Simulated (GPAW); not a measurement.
The N K edge of atom 3 in TaN (P6_3/mmc), with 6 Ta at 2.15 Å (distorted trigonal prismatic, site symmetry -6m2), was computed in 2 ways: excited-electron core hole (neutral cell) and no core hole. Program and functional: GPAW, LDA, without spin-orbit coupling, Gaussian full width 0.9 eV up to 4 eV, rising linearly to 3.5 eV at 25 eV; cells of 4 and 16 atoms (the run without a hole in the smaller).

Each run is counted from its own lowest empty level or Fermi level and scaled to a mean of 1 over its first 20 eV.

```
E (eV)  run 1  run 2
 -2.00   0.00   0.00
 -1.25   0.00   0.00
 -0.50   0.15   0.15
  0.25   0.99   1.12
  1.00   1.03   1.22
  1.75   0.88   1.13
  2.50   0.84   0.92
  3.25   0.47   0.75
  4.00   0.66   1.54
  4.75   1.04   2.22
  5.50   1.47   2.66
  6.25   1.90   2.62
  7.00   2.34   2.05
  7.75   2.35   1.51
  8.50   2.04   0.99
  9.25   1.27   0.69
 10.00   0.88   0.69
 10.75   1.08   1.02
 11.50   1.46   1.15
 12.25   1.35   0.81
 13.00   0.88   0.50
 13.75   0.59   0.42
 14.50   0.54   0.43
 15.25   0.55   0.44
 16.00   0.51   0.41
 16.75   0.44   0.36
 17.50   0.38   0.33
 18.25   0.33   0.30
 19.00   0.28   0.27
 19.75   0.24   0.26
 20.50   0.22   0.26
 21.25   0.23   0.28
 22.00   0.25   0.34
 22.75   0.28   0.43
 23.50   0.35   0.56
 24.25   0.44   0.71
 25.00   0.55   0.85
 25.75   0.66   0.96
 26.50   0.74   1.05
 27.25   0.81   1.11
 28.00   0.88   1.17
 28.75   0.98   1.22
 29.50   1.09   1.24
 30.25   1.18   1.20
 31.00   1.19   1.08
 31.75   1.09   0.90
```

Which run is which?

Run 1: no core hole (area from −2 to 6 eV 5.9, main maxima 0.6 eV (1.13), 7.3 eV (2.39) and 11.7 eV (1.50)). Run 2: excited-electron core hole (neutral cell) (area from −2 to 6 eV 9.1, main maxima 0.6 eV (1.36), 5.9 eV (2.76) and 11.3 eV (1.17)). With each curve scaled to its own mean, the area from −2 to 6 eV with the hole is 9.1 against 5.9, and the centre of weight from −1 to 20 eV moves by -1.1 eV: the hole pulls the absorber's empty states down.

Measured cost of the runs behind these results (GPAW, LDA, TaN, cutoff 500 eV), all on 4 MPI ranks of Intel Xeon Platinum 8375C at 2.90GHz (Ice Lake), shared host:

| run | atoms | k-mesh | spectrum's k-mesh | empty bands | core hole | wall time |
| --- | --- | --- | --- | --- | --- | --- |
| SCF | 4 | 9×9×5 | – | – | – | 10 s |
| core-level spectrum | 4 | 13×13×7 | 8×8×5 | 37 | – | 35 s |
| core-level spectrum | 16 | 4×4×4 | 5×5×5 | 137 | XCH | 4.6 min |

[Banner, clock and machine lines of the logs are left out without a mark of their own.]

[Logs are printed without paths, hosts, clocks, repeated set-up lines and the standing remarks that a program may print on its own settings, such as how far it seeks lower states.]

[Hosts, paths, dates, database ids (printed as entryN), source tags and the programs' standing remarks are cut or masked in the printed files.]

[Lists of maxima count a maximum above −3 eV only where it reaches 4 % of the highest in the window and stands out from its surroundings by 2 % of it (1.5 % where it reaches 55 %); shoulders and weaker maxima are passed over, and of the rest the first, up to two pre-edge ones and the few strongest are named.]
